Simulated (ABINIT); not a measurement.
# Ta (Im-3m): phonons and their coupling to the electrons

Wanted: the coupling constant λ of Ta (Im-3m) at ambient pressure.

Calculated with ABINIT 10.8.3; DFT PBE, scalar-relativistic, plane waves, PseudoDojo norm-conserving pseudopotentials.

### Step 1. Set-up

The structure is cubic, space group Im-3m (No. 229). Conventional cell: a = 3.303 Å, b = 3.303 Å, c = 3.303 Å, α = 90.00°, β = 90.00°, γ = 90.00°. Nearest to Ta lie 8 Ta at 2.86 Å.

### Step 2. A first look

A first run with smearing and empty bands tells whether the crystal has a gap, which decides between fixed occupations and smearing later on.

Input file probe.abi:

```
# ground state
tolvrs 1.0d-08
prtden 1
prtwf 1

# basis, mesh and filling
ecut 25.0
ngkpt 8 8 8
nshiftk 1
shiftk 0.0 0.0 0.0
istwfk *1
occopt 7
tsmear 0.005
nband 12
nstep 100
diemac 9.0
prtebands 0
prtgsr 0

# cell and atoms
acell 3*1.0 Angstrom
rprim 
    -1.65128 1.65128 1.65128
    1.65128 -1.65128 1.65128
    1.65128 1.65128 -1.65128
ntypat 1
znucl 73
natom 1
typat 1
xred 
    0.0 0.0 0.0
pp_dirpath "./pseudo"
pseudos "Ta.upf"
```

Started as:

```
OMP_NUM_THREADS=1 mpirun -n 4 abinit probe.abi > probe.log
```

Numbers of over 12 decimals in the logs are rounded to 6 here.

probe.abo, the main output file:

```text
[banners, grids, parts of the stress and lines that vanish by symmetry left out]
- input  file    -> probe.abi
- output file    -> probe.abo
- root for input  files -> probei
[...]
Symmetries : space group Im -3 m (#229); Bravais cI (body-center cubic)
[...]
mpw =         736          nfft =       19683          nkpt =          29
[...]
== DATASET  1 ==================================================================
[...]
cutoff_energies: {ecut:  25.0, pawecutdg:  -1.0, }
[...]
ETOT  1  -65.086383659514    -6.509E+01 2.848E-01 1.268E+01
 ETOT  2  -65.104027820649    -1.764E-02 8.181E-03 1.276E+00
 ETOT  3  -65.104368895875    -3.411E-04 3.073E-03 1.339E-03
 ETOT  4  -65.104369345014    -4.491E-07 1.055E-03 6.824E-06
 ETOT  5  -65.104369346810    -1.796E-09 1.192E-03 1.202E-08
 ETOT  6  -65.104369346812    -1.805E-12 2.083E-04 5.777E-11
 At SCF step    6       vres2   =  5.78E-11 < tolvrs=  1.00E-08 =>converged.
[...]
sigma(1 1)= -1.62363558E-05  sigma(3 2)=  0.00000000E+00
  sigma(2 2)= -1.62363558E-05  sigma(3 1)=  0.00000000E+00
  sigma(3 3)= -1.62363558E-05  sigma(2 1)=  0.00000000E+00
[...]
convergence: {deltae: -1.805E-12, res2:  5.777E-11, residm:  2.083E-04, diffor: null, }
etotal    :  -6.51043693E+01
[...]
sigma(1 1)= -1.62363558E-05  sigma(3 2)=  0.00000000E+00
  sigma(2 2)= -1.62363558E-05  sigma(3 1)=  0.00000000E+00
  sigma(3 3)= -1.62363558E-05  sigma(2 1)=  0.00000000E+00
[...]
- sigma(1 1)= -4.77690079E-01  sigma(3 2)=  0.00000000E+00
- sigma(2 2)= -4.77690079E-01  sigma(3 1)=  0.00000000E+00
- sigma(3 3)= -4.77690079E-01  sigma(2 1)=  0.00000000E+00
[...]
fcart     -0.0000000000E+00 -0.0000000000E+00 -0.0000000000E+00
           strten     -1.6236355760E-05 -1.6236355760E-05 -1.6236355760E-05
================================================================================

[key lines of the parts left out:]
pressure_GPa:   4.7769E-01
```

The job ended after 3.2 s (4 MPI ranks of AMD EPYC 9R14 (Zen 4), shared host).

Read from the output:

```yaml
volume_per_atom: 18.01 Å³
pressure: 0.4777 GPa
gap_on_the_k_mesh: 0 eV
```

No gap opens on this mesh, so smearing is kept; the printed pressure holds the stress of the finite basis too.

### Step 3. Relaxation

The harmonic expansion needs vanishing forces, and a free crystal bears no stress, so cell and atoms are brought to rest. Stress is more sensitive to the basis than forces are: the last 3 Ha under the cutoff are smoothed with ecutsm, and the cutoff is raised above that of the later runs.

Input file relax.abi:

```
# relaxation
ionmov 2
optcell 2
dilatmx 1.08
ntime 40
tolmxf 1.0d-05
tolvrs 1.0d-14
prtwf 0
prtden 0
chksymtnons 0

# basis, mesh and filling
ecut 32.0
ecutsm 3.0
ngkpt 12 12 12
nshiftk 1
shiftk 0.0 0.0 0.0
istwfk *1
occopt 7
tsmear 0.01
nband 12
nstep 100
diemac 1000000.0
prtebands 0
prtgsr 0

# cell and atoms
acell 3*1.0 Angstrom
rprim 
    -1.65128 1.65128 1.65128
    1.65128 -1.65128 1.65128
    1.65128 1.65128 -1.65128
ntypat 1
znucl 73
natom 1
typat 1
xred 
    0.0 0.0 0.0
pp_dirpath "./pseudo"
pseudos "Ta.upf"
```

Started as:

```
OMP_NUM_THREADS=1 mpirun -n 4 abinit relax.abi > relax.log
```

relax.abo, the main output file:

```text
[banners, grids, parts of the stress and lines that vanish by symmetry left out]
- input  file    -> relax.abi
- output file    -> relax.abo
- root for input  files -> relaxi
[...]
Symmetries : space group Im -3 m (#229); Bravais cI (body-center cubic)
[...]
mpw =        1345          nfft =       27000          nkpt =          72
[...]
== DATASET  1 ==================================================================
[...]
cutoff_energies: {ecut:  32.0, pawecutdg:  -1.0, }
[...]
ETOT  1  -65.086091373450    -6.509E+01 1.683E-01 1.865E+01
 ETOT  2  -65.104052768587    -1.796E-02 1.070E-02 1.397E+00
 ETOT  3  -65.104328654635    -2.759E-04 3.496E-03 1.408E-03
 ETOT  4  -65.104328961784    -3.071E-07 2.001E-03 6.897E-06
 ETOT  5  -65.104328962921    -1.136E-09 8.833E-04 1.877E-08
[...]
At SCF step    8       vres2   =  9.18E-16 < tolvrs=  1.00E-14 =>converged.
[...]
sigma(1 1)= -1.02096925E-04  sigma(3 2)=  0.00000000E+00
  sigma(2 2)= -1.02096925E-04  sigma(3 1)=  0.00000000E+00
  sigma(3 3)= -1.02096925E-04  sigma(2 1)=  0.00000000E+00
[...]
convergence: {deltae:  6.537E-13, res2:  9.175E-16, residm:  2.809E-04, diffor: null, }
etotal    :  -6.51043290E+01
[...]
ETOT  1  -65.104211507274    -6.510E+01 1.032E-04 1.042E+00
[...]
At SCF step    7       vres2   =  7.73E-15 < tolvrs=  1.00E-14 =>converged.
[...]
sigma(1 1)= -4.08606859E-05  sigma(3 2)=  0.00000000E+00
  sigma(2 2)= -4.08606859E-05  sigma(3 1)=  0.00000000E+00
  sigma(3 3)= -4.08606859E-05  sigma(2 1)=  0.00000000E+00
[...]
convergence: {deltae:  2.416E-13, res2:  7.725E-15, residm:  4.095E-05, diffor: null, }
etotal    :  -6.51044088E+01
[...]
ETOT  1  -65.104332700226    -6.510E+01 3.348E-05 4.819E-01
[...]
At SCF step    7       vres2   =  3.67E-15 < tolvrs=  1.00E-14 =>converged.
[...]
sigma(1 1)= -5.92249985E-07  sigma(3 2)=  0.00000000E+00
  sigma(2 2)= -5.92249985E-07  sigma(3 1)=  0.00000000E+00
  sigma(3 3)= -5.92249985E-07  sigma(2 1)=  0.00000000E+00
[...]
convergence: {deltae: -1.847E-13, res2:  3.669E-15, residm:  1.145E-05, diffor: null, }
etotal    :  -6.51044245E+01
[...]
ETOT  1  -65.104424527929    -6.510E+01 7.580E-06 1.055E-04
[...]
ETOT  5  -65.104424548082    -3.979E-13 4.653E-06 1.422E-13
 ETOT  6  -65.104424548083    -7.958E-13 2.165E-06 4.316E-16
 At SCF step    6       vres2   =  4.32E-16 < tolvrs=  1.00E-14 =>converged.
[...]
sigma(1 1)= -3.51937151E-09  sigma(3 2)=  0.00000000E+00
  sigma(2 2)= -3.51937150E-09  sigma(3 1)=  0.00000000E+00
  sigma(3 3)= -3.51937151E-09  sigma(2 1)=  0.00000000E+00
[...]
convergence: {deltae: -7.958E-13, res2:  4.316E-16, residm:  2.165E-06, diffor: null, }
etotal    :  -6.51044245E+01
[...]
At Broyd/MD step   4, gradients are converged :
[...]
sigma(1 1)= -3.51937151E-09  sigma(3 2)=  0.00000000E+00
  sigma(2 2)= -3.51937150E-09  sigma(3 1)=  0.00000000E+00
  sigma(3 3)= -3.51937151E-09  sigma(2 1)=  0.00000000E+00
[...]
- sigma(1 1)= -1.03543485E-04  sigma(3 2)=  0.00000000E+00
- sigma(2 2)= -1.03543484E-04  sigma(3 1)=  0.00000000E+00
- sigma(3 3)= -1.03543485E-04  sigma(2 1)=  0.00000000E+00
[...]
fcart     -0.0000000000E+00 -0.0000000000E+00 -0.0000000000E+00
           strten     -3.5193715095E-09 -3.5193714991E-09 -3.5193715060E-09
================================================================================

[key lines of the parts left out:]
pressure_GPa:   1.0354E-04
Total energy (etotal) [Ha]= -6.51044245480831E+01
```

Wall time 21 s (4 MPI ranks); 83 s of CPU time.

Step by step:

```tsv
step	energy less that of the first step (eV)	largest force (eV/Å)	volume (Å³)
1	0.0000	0.0000	18.01
2	-0.0022	0.0000	18.18
3	-0.0026	0.0000	18.29
4	-0.0026	0.0000	18.29
```

```tsv
conventional cell, symmetrised	before	after	change
a (Å)	3.303	3.320	+0.5 %
b (Å)	3.303	3.320	+0.5 %
c (Å)	3.303	3.320	+0.5 %
volume (Å³/atom)	18.01	18.29	+1.6 %
```

Final coordinates:

```xyz
1
Lattice="-1.6598 1.6598 1.6598 1.6598 -1.6598 1.6598 1.6598 1.6598 -1.6598" Properties=species:S:1:pos:R:3 pbc="T T T"
Ta    0.0000    0.0000    0.0000
```

Numbers from this step:

- volume per atom: 18.29 Å³
- pressure: 1.04e-4 GPa

The volume changes by +1.6 % in this run and stands +1.6 % from the first cell.

### Step 4. Ground state

The response is built on these wavefunctions, so the potential is converged far more tightly than an energy would need. Smearing stays on, as the first look found no gap above 0.3 eV.

Input file gs.abi:

```
# ground state
tolvrs 1.0d-16
prtden 1
prtwf 1

# basis, mesh and filling
ecut 25.0
ngkpt 12 12 12
nshiftk 1
shiftk 0.0 0.0 0.0
istwfk *1
occopt 7
tsmear 0.01
nband 12
nstep 100
diemac 1000000.0
prtebands 0
prtgsr 0

# cell and atoms
acell 3*1.0 Angstrom
rprim 
    -1.659815452 1.659815452 1.659815452
    1.659815452 -1.659815452 1.659815452
    1.659815452 1.659815452 -1.659815452
ntypat 1
znucl 73
natom 1
typat 1
xred 
    0.0 0.0 0.0
pp_dirpath "./pseudo"
pseudos "Ta.upf"
```

Started as:

```
OMP_NUM_THREADS=1 mpirun -n 4 abinit gs.abi > gs.log
```

gs.abo, the main output file:

```text
[banners, grids, parts of the stress and lines that vanish by symmetry left out]
- input  file    -> gs.abi
- output file    -> gs.abo
- root for input  files -> gsi
[...]
Symmetries : space group Im -3 m (#229); Bravais cI (body-center cubic)
[...]
mpw =         747          nfft =       19683          nkpt =          72
[...]
== DATASET  1 ==================================================================
[...]
cutoff_energies: {ecut:  25.0, pawecutdg:  -1.0, }
[...]
ETOT  1  -65.087734590452    -6.509E+01 2.109E-01 1.430E+01
 ETOT  2  -65.103934807864    -1.620E-02 3.988E-02 1.157E+00
 ETOT  3  -65.104252107756    -3.173E-04 2.853E-03 1.690E-03
 ETOT  4  -65.104252645434    -5.377E-07 4.261E-03 9.726E-06
 ETOT  5  -65.104252648085    -2.650E-09 2.714E-03 3.014E-08
 ETOT  6  -65.104252648091    -6.665E-12 1.584E-03 7.355E-11
 ETOT  7  -65.104252648091    -8.527E-14 7.266E-04 1.476E-12
 ETOT  8  -65.104252648091     7.958E-13 3.643E-04 5.868E-16
 ETOT  9  -65.104252648091    -5.684E-13 4.107E-04 1.027E-17
 At SCF step    9       vres2   =  1.03E-17 < tolvrs=  1.00E-16 =>converged.
[...]
sigma(1 1)=  1.93404494E-05  sigma(3 2)=  0.00000000E+00
  sigma(2 2)=  1.93404494E-05  sigma(3 1)=  0.00000000E+00
  sigma(3 3)=  1.93404494E-05  sigma(2 1)=  0.00000000E+00
[...]
convergence: {deltae: -5.684E-13, res2:  1.027E-17, residm:  4.107E-04, diffor: null, }
etotal    :  -6.51042526E+01
[...]
sigma(1 1)=  1.93404494E-05  sigma(3 2)=  0.00000000E+00
  sigma(2 2)=  1.93404494E-05  sigma(3 1)=  0.00000000E+00
  sigma(3 3)=  1.93404494E-05  sigma(2 1)=  0.00000000E+00
[...]
- sigma(1 1)=  5.69015667E-01  sigma(3 2)=  0.00000000E+00
- sigma(2 2)=  5.69015667E-01  sigma(3 1)=  0.00000000E+00
- sigma(3 3)=  5.69015667E-01  sigma(2 1)=  0.00000000E+00
[...]
fcart     -0.0000000000E+00 -0.0000000000E+00 -0.0000000000E+00
           strten      1.9340449427E-05  1.9340449427E-05  1.9340449427E-05
================================================================================

[key lines of the parts left out:]
pressure_GPa:  -5.6902E-01
```

It took 6.3 s on 4 MPI ranks.

This step gave:

```
pressure : -0.5690 GPa
```

The cell stands at -0.57 GPa: the relaxation ran with a smoothed and higher cutoff, and the difference is a stress of the finite basis.

(Part 1 of 5 ends here.)

[Host names and launcher messages were left out of these logs when they were recorded.]

[Logs are printed without paths, hosts, clocks, repeated set-up lines and the standing remarks that a program may print on its own settings, such as how far it seeks lower states.]

[Hosts, paths, dates, database ids (printed as entryN), source tags and the programs' standing remarks are cut or masked in the printed files.]
